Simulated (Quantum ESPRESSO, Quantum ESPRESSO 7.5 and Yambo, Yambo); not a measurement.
**CuCl (Nantokite): G0W0 on several meshes in Yambo**

Wanted: mesh dependence of G0W0 for CuCl (Nantokite).

Program: Quantum ESPRESSO 7.5 and Yambo 5.3.0. Level of theory: PBE and many-body steps on it, plane waves. Results are calculated unless marked as measured.

The database entry behind the starting cell differs from later determinations by our own check (0.1 to 0.3 % short, probably kX units), so it need not match the best structure at ambient conditions.

In doubt: a PseudoDojo file used here is known to give poor structures and forces, which bears on pressures, cells, forces and phonons.

## 1. The structure

The structure is cubic, space group F-43m (No. 216). The conventional cell has a = 5.406 Å, b = 5.406 Å, c = 5.406 Å, α = 90.00°, β = 90.00°, γ = 90.00°. Nearest to Cu lie 4 Cl at 2.34 Å. Cl has 4 Cu at 2.34 Å nearest. Farther neighbours and most contacts between anions are not listed.

Structure file:

```cif
data_structure
_symmetry_space_group_name_H-M 'F-43m'
_symmetry_Int_Tables_number 216
_cell_length_a 5.4057
_cell_length_b 5.4057
_cell_length_c 5.4057
_cell_angle_alpha 90.000
_cell_angle_beta 90.000
_cell_angle_gamma 90.000
_cell_volume 157.96
loop_
_atom_site_label
_atom_site_type_symbol
_atom_site_symmetry_multiplicity
_atom_site_Wyckoff_symbol
_atom_site_fract_x
_atom_site_fract_y
_atom_site_fract_z
_atom_site_occupancy
Cu1 Cu 4 a 0.00000 0.00000 0.00000 1
Cl1 Cl 4 d 0.25000 0.25000 0.75000 1
```

The cell and positions come from the Crystallography Open Database and are kept as given unless a step says otherwise.

## 2. Empty states on the mesh, 2×2×2 mesh, 130 bands

This step: Quantum ESPRESSO 7.5; DFT, PBE, plane waves, norm-conserving pseudopotentials.

The sums over transitions need many empty states on a uniform mesh; this step solves for them.

Input file pw.in:

```
&control
  calculation = 'nscf'
  prefix = 'x'
  outdir = 'o'
  pseudo_dir = 'pseudo'
/
&system
  ibrav = 0
  nat = 2
  ntyp = 2
  ecutwfc = 84.0
  nbnd = 130
  force_symmorphic = .true.
/
&electrons
  conv_thr = 1e-9
  electron_maxstep = 80
  diago_full_acc = .true.
  diago_thr_init = 5e-6
/
ATOMIC_SPECIES
  Cu 63.546 Cu.upf
  Cl 35.45 Cl.upf
CELL_PARAMETERS angstrom
  -0.0000000000 2.7028500000 2.7028500000
  2.7028500000 -0.0000000000 2.7028500000
  2.7028500000 2.7028500000 -0.0000000000
ATOMIC_POSITIONS crystal
  Cu 0.0000000000 0.0000000000 0.0000000000
  Cl 0.2500000000 0.2500000000 0.2500000000
K_POINTS automatic
  2 2 2 0 0 0
```

Launch:

```
$ OMP_NUM_THREADS=1 mpirun -n 4 pw.x -nk 4 -in pw.in > pw.out
```

The log of the run:

```text
Program PWSCF v.7.5 starts

     This program is part of the open-source Quantum ESPRESSO suite
     for quantum simulation of materials; please cite
         "P. Giannozzi et al., J. Phys.:Condens. Matter 21 395502 (2009);
         "P. Giannozzi et al., J. Phys.:Condens. Matter 29 465901 (2017);
         "P. Giannozzi et al., J. Chem. Phys. 152 154105 (2020);
     in publications or presentations arising from this work. More details at

     Atomic positions and unit cell read from directory:
     o/x.save/

     Message from routine setup:
[...]
[... 5 further rows ...]
[...]
117.2743 117.3411

          k =-0.7071 0.0000 0.0000 (  3490 PWs)   bands (ev):

[...]
74.0014  77.4780  80.1825  80.1825  80.2290  80.6257  83.4177  84.0319
     [... 5 further rows ...]
   112.9853 113.1294 113.1294 114.5065 114.7575 115.7466 115.7466 118.5659
   119.0406 119.3275

     highest occupied, lowest unoccupied level (ev):     7.6222    8.1554

     XML data file, pseudopotentials, collected wavefunctions

=------------------------------------------------------------------------------=
   JOB DONE.
=------------------------------------------------------------------------------=
```

The job ended after 5 s (4 MPI ranks of Arm Neoverse V1, shared host; peak memory 0.31 GiB; 20 s of CPU time).

Numbers from this step:

- gap: 0.5333 eV
- k of the valence top: 0, 0, 0
- k of the conduction bottom: 0, 0, 0
- least direct gap: 0.5333 eV
- k points computed: 3
- lowest point of the top converged band, above the valence top: 109.2030 eV

On this mesh the gap is 0.533 eV.

The density comes from a self-consistent run that is not shown.

## 3. Conversion and set-up

This step: Yambo 5.3.0; conversion and set-up on PBE, plane waves, norm-conserving pseudopotentials.

The states are converted to the many-body program's format and the q mesh is built.

Launch:

```
$ (cd o/x.save; p2y > p2y.log; mv SAVE ../..); yambo > setup.log
```

The log of the run:

```text
 Yambo, version 5.3.0

 [02] CORE Variables Setup
 =========================

  [02.01] Unit cells
  ==================

  Cell kind             :  FCC
  Atoms in the cell     :  Cu  Cl
  number of Cu atoms    :  1
  number of Cl atoms    :  1

  List of atomic masses
  Mass of Cu    :  63.54600
  Mass of Cl    :  35.45000

  List of atomic coordinates    : [cc]
  Cu1       :  0.000000  0.000000  0.000000  order 1
  Cl1       :  2.553823  2.553823  2.553823  order 2

  Alat factors          :  5.107646  5.107646  5.107646 [a.u.]
  Direct lattice volume :  266.4971 [a.u.]
[...]
0.000000  0.000000  0.000000  0.000000  0.000000  0.000000  0.000000  0.000000

 [03] Transferred momenta grid and indexing
 ==========================================

 IBZ Q-points                                      :  3
 BZ  Q-points                                      :   8

 K/Q-points units:
 rlu = crystal or reduced units; cc = cartesian coordinates; iku = interal k-units

 Q [1]          [rlu]:  0.000000  0.000000  0.000000
 Q [2]          [rlu]:  0.18080E-16  0.18080E-16 -0.50000
 Q [3]          [rlu]:  0.95323E-17 -0.50000     -0.50000

  [03.01] X indexes
  =================

   [03.01.01] Sigma indexes
   ========================

 [06] Game Over & Game summary
```

## 4. 2×2×2

Now the one-shot GW correction: screening in the RPA, then the self-energy of the levels asked for.

This step: G0W0 on PBE, plane waves, norm-conserving pseudopotentials.

Input file gw13.in:

```
HF_and_locXC
gw0
dyson
ppa
em1d
rim_cut
RandQpts= 1000000
RandGvec= 1 RL
EXXRLvcs= 84 Ry
VXCRLvcs= 336 Ry
Chimod= "HARTREE"
% BndsRnXp
 1 | 130 |
%
NGsBlkXp= 15.5 Ry
% LongDrXp
 1 | 1 | 1 |
%
% GbndRnge
 1 | 130 |
%
DysSolver= "n"
ExtendOut
PPAPntXp= 27.21138 eV
% QPkrange
 1 | 1 | 12 | 15 |
%
```

Launch:

```
$ OMP_NUM_THREADS=1 mpirun -n 4 yambo -F gw13.in -J gw13 -C gw13 > gw13.log
```

The log of the run:

```text
 Yambo, version 5.3.0

 [02] CORE Variables Setup
 =========================

  [... cell, symmetries and grids as in the set-up ...]

  [02.05] Energies & Occupations
  ==============================

  [X] === General ===
  [X] Electronic Temperature                        :  0.000000  0.000000 [eV K]
  [X] Bosonic    Temperature                        :  0.000000  0.000000 [eV K]
  [X] Finite Temperature mode                       : no
  [X] El. density                                   :  0.65838E+24 [cm-3]
  [X] Fermi Level                                   :  7.622151 [eV]

  [X] === Gaps and Widths ===
  [X] Conduction Band Min                           :  0.533284 [eV]
  [X] Valence Band Max                              :  0.000000 [eV]
  [X] Filled Bands                                  :  13
  [X] Empty Bands                                   :   14  130
  [X] Direct Gap                                    :  0.533284 [eV]
  [X] Direct Gap localized at k                     :  1
  [X] Indirect Gap                                  :  0.533284 [eV]
  [X] Indirect Gap between kpts                     :  1  1
  [X] Last valence band width                       :  1.105528 [eV]
  [X] 1st conduction band width                     :  2.885976 [eV]

 [03] Transferred momenta grid and indexing
 ==========================================

 IBZ Q-points                                      :  3
 BZ  Q-points                                      :   8

 K/Q-points units:
 rlu = crystal or reduced units; cc = cartesian coordinates; iku = interal k-units

 Q [1]          [rlu]:  0.000000  0.000000  0.000000
 Q [2]          [rlu]:  0.18080E-16  0.18080E-16 -0.50000
 Q [3]          [rlu]:  0.95323E-17 -0.50000     -0.50000

 [04] Coloumb potential Random Integration (RIM)
 ===============================================

  [04.01] RIM initialization
  ==========================

  * Diagonal components only detected *

  8 x (sBL volume)        :  0.930780 [a.u.]
  sBZ random points       :  1000000
  Points outside the sBZ  :   7996195
  RL volume               :  0.930780 [a.u.]
  Integrated volume       :  0.931223 [a.u.]

  [04.02] RIM integrals
  =====================

  Gamma point sphere radius             :  0.177106 [a.u.]
  Points outside the sphere             :   799659
  [Int_sBZ(q=0) 1/q^2]*(Vol_sBZ)^(-1/3) =:  7.764404
                                 should be <:  7.795600

  Summary of Coulomb integrals for non-metallic bands |Q|[au] RIM/Bare

  Q [1] 0.100000E-4 0.995998 * Q [2] 0.532672 1.064860
  Q [3] 0.615076 1.063764

 [05] Dipoles
 ============

  [05.01] Setup: observables and procedures
  =========================================

 [06] Dynamic Dielectric Matrix (PPA)
 ====================================

 [WR./gw13//ndb.pp]--------------------------------------------------------------
  Brillouin Zone Q/K grids (IBZ/BZ)                :   3   8   3   8
  RL vectors                                       :   4279 [WF]
  Coulomb cutoff potential                         : none
  Electronic Temperature                           :  0.000000 [K]
  Bosonic    Temperature                           :  0.000000 [K]
  PPA    diel. fun.  energies                      : Perdew, Burke & Ernzerhof(X)+Perdew, Burke & Ernzerhof(C)
  wavefunctions                                    : Perdew, Burke & Ernzerhof(X)+Perdew, Burke & Ernzerhof(C)
  Global Gauge                                     : length
  X matrix size                                    :  307
  X band range                                     :    1  130
  X e/h energy range                               : -1.000000 -1.000000 [eV]
  X Time ordering                                  : R
  X Hxc Kernel                                     : HARTREE
  X Drude frequency                                :  0.000000  0.000000
  X poles                                          :  100.0000 [o/o]
  RL vectors in the sum                            :   4279
  [r,Vnl] included                                 : yes
  Field direction                                  :  0.577350E-5  0.577350E-5  0.577350E-5
  BZ energy Double Grid                            : no
  BZ energy DbGd points                            : 0
  BZ Q point size factor                           : -1.000000
  X Optical Averaged directions                    : none

 [07] Local Exchange-Correlation + Non-Local Fock
 ================================================

 [VXC] Plane waves :  27725
 [EXS] Plane waves :   3527

 QP @ state[ 1 ] K range:  1  1
 QP @ state[ 1 ] b range:  12  15

 [xc] Functional : Perdew, Burke & Ernzerhof(X)+Perdew, Burke & Ernzerhof(C)
 [xc] LIBXC used to calculate xc functional
  PP Number of Atomic Species                      :  2
  NLCC RL compoments                               :  27725
  PP Number of Atomic Species                      :  2
  NLCC RL compoments                               :  27725

 [xc] E_xc :  -20.65074 [Ha]
      E_xc :  -41.30147 [Ry]

  Local XC kind (lXC) : Perdew, Burke & Ernzerhof(X)+Perdew, Burke & Ernzerhof(C)
  Non-Local XC kind (nlXC) : Hartree-Fock

  Corrections @ K [1] :  [eV]
 <12|nlXC|12> = -35.53508  0.14497E-16 <12|lXC|12> = -28.89603  0.37940E-15
 <13|nlXC|13> = -35.53508  0.41370E-17 <13|lXC|13> = -28.89603  0.94403E-16
 <14|nlXC|14> = -5.368978 -0.32092E-17 <14|lXC|14> = -10.23142 -0.45574E-20
 <15|nlXC|15> = -5.757548  0.17450E-17 <15|lXC|15> = -11.21740  0.17532E-19

 [08] Dyson equation: Newton solver
 ==================================

  [08.01] G0W0 (W PPA)
  ====================

  [  GW  ] Bands range     :    1  130
  [GW/PPA] G damping       :  0.100000 [eV]

  QP @ state[ 1 ] K range:  1  1
  QP @ state[ 1 ] b range:  12  15

   Sc/G bands                                       :    1  130
   Sc/G damping                                     :  0.100000 ev
   Sc bands terminator                              : no
   Sx RL components                                 :   3527

   QP @ state[ 1 ] K range                          :  1  1
   QP @ state[ 1 ] b range                          :  12  15
   GF energies kind                                 : Perdew, Burke & Ernzerhof(X)+Perdew, Burke & Ernzerhof(C)
   GF WF`s kind                                     : Perdew, Burke & Ernzerhof(X)+Perdew, Burke & Ernzerhof(C)
   Xs energies kind                                 : Perdew, Burke & Ernzerhof(X)+Perdew, Burke & Ernzerhof(C)
   Xs WF`s kind                                     : Perdew, Burke & Ernzerhof(X)+Perdew, Burke & Ernzerhof(C)

 [11] Game Over & Game summary
```

Hardware: 4 MPI ranks.

This step gave:

```yaml
g0w0_gap_on_the_points_computed: 0.5279 eV
starting_gap_on_the_mesh: 0.5333 eV
k_of_the_valence_top: 0, 0, 0
k_of_the_conduction_bottom: 0, 0, 0
least_direct_g0w0_gap_on_the_computed_points: 0.5279 eV
z_at_the_valence_top: 0.7296
z_at_the_conduction_bottom: 0.7977
```

The gap on the mesh goes from 0.53 eV to 0.53 eV, a correction of −0.01 eV.

## 5. Empty states on the mesh, 6×6×6 mesh, 130 bands

This step: Quantum ESPRESSO 7.5; DFT, PBE, plane waves, norm-conserving pseudopotentials.

Edit pw.in of step 2 so:

```diff
@@ -31,2 +31,2 @@
 K_POINTS automatic
-  2 2 2 0 0 0
+  6 6 6 0 0 0
```

Launch:

```
$ OMP_NUM_THREADS=1 mpirun -n 4 pw.x -nk 4 -in pw.in > pw.out
```

The log of the run:

```text
[banner, memory and clock lines left out]
Program PWSCF v.7.5 starts

     Atomic positions and unit cell read from directory:
     o/x.save/

     Message from routine setup:
     using ibrav=0 with symmetry is DISCOURAGED, use correct ibrav instead

     G-vector sticks info

     bravais-lattice index     =            0
     lattice parameter (alat)  =       7.2233  a.u.
     unit-cell volume          =     266.4971 (a.u.)^3
     number of atoms/cell      =            2
     number of atomic types    =            2
     number of electrons       =        26.00
[...]
k = 0.1179 0.1179-0.1179 (  3482 PWs)   bands (ev):

[...]
[... 5 further rows ...]
[...]
115.1874 115.1874

          k = 0.2357 0.2357-0.2357 (  3464 PWs)   bands (ev):

[...]
76.1280  76.1280  77.3515  79.5155  79.5155  81.8977  82.3867  82.7706
     [... 5 further rows ...]
   111.1425 112.4557 113.1693 113.4697 113.4697 115.8010 116.7564 116.7564
   117.3720 117.3720

          k =-0.3536-0.3536 0.3536 (  3444 PWs)   bands (ev):

     [... further k-points ...]

     highest occupied, lowest unoccupied level (ev):     7.6222    8.1554

     XML data file, pseudopotentials, collected wavefunctions
```

Elapsed: 16 s, on 4 MPI ranks; peak memory 0.35 GiB.

Numbers from this step:

```yaml
gap: 0.5333 eV
k_of_the_valence_top: 0, 0, 0
k_of_the_conduction_bottom: 0, 0, 0
least_direct_gap: 0.5333 eV
k_points_computed: 16
lowest_point_of_the_top_converged_band_above_the_valence_top: 107.5653 eV
```

On this mesh the gap is 0.533 eV.

(Part 1 of 2 ends here.)

[Paths, hosts, dates, memory and timing lines, banners, echoed tables and standing remarks are left out of the program output.]

[Logs are printed without paths, hosts, clocks, repeated set-up lines and the standing remarks that a program may print on its own settings, such as how far it seeks lower states.]

[Runs of the session that timed out or met a known fault of the program may be left out.]

[Hosts, paths, dates, database ids (printed as entryN), source tags and the programs' standing remarks are cut or masked in the printed files.]
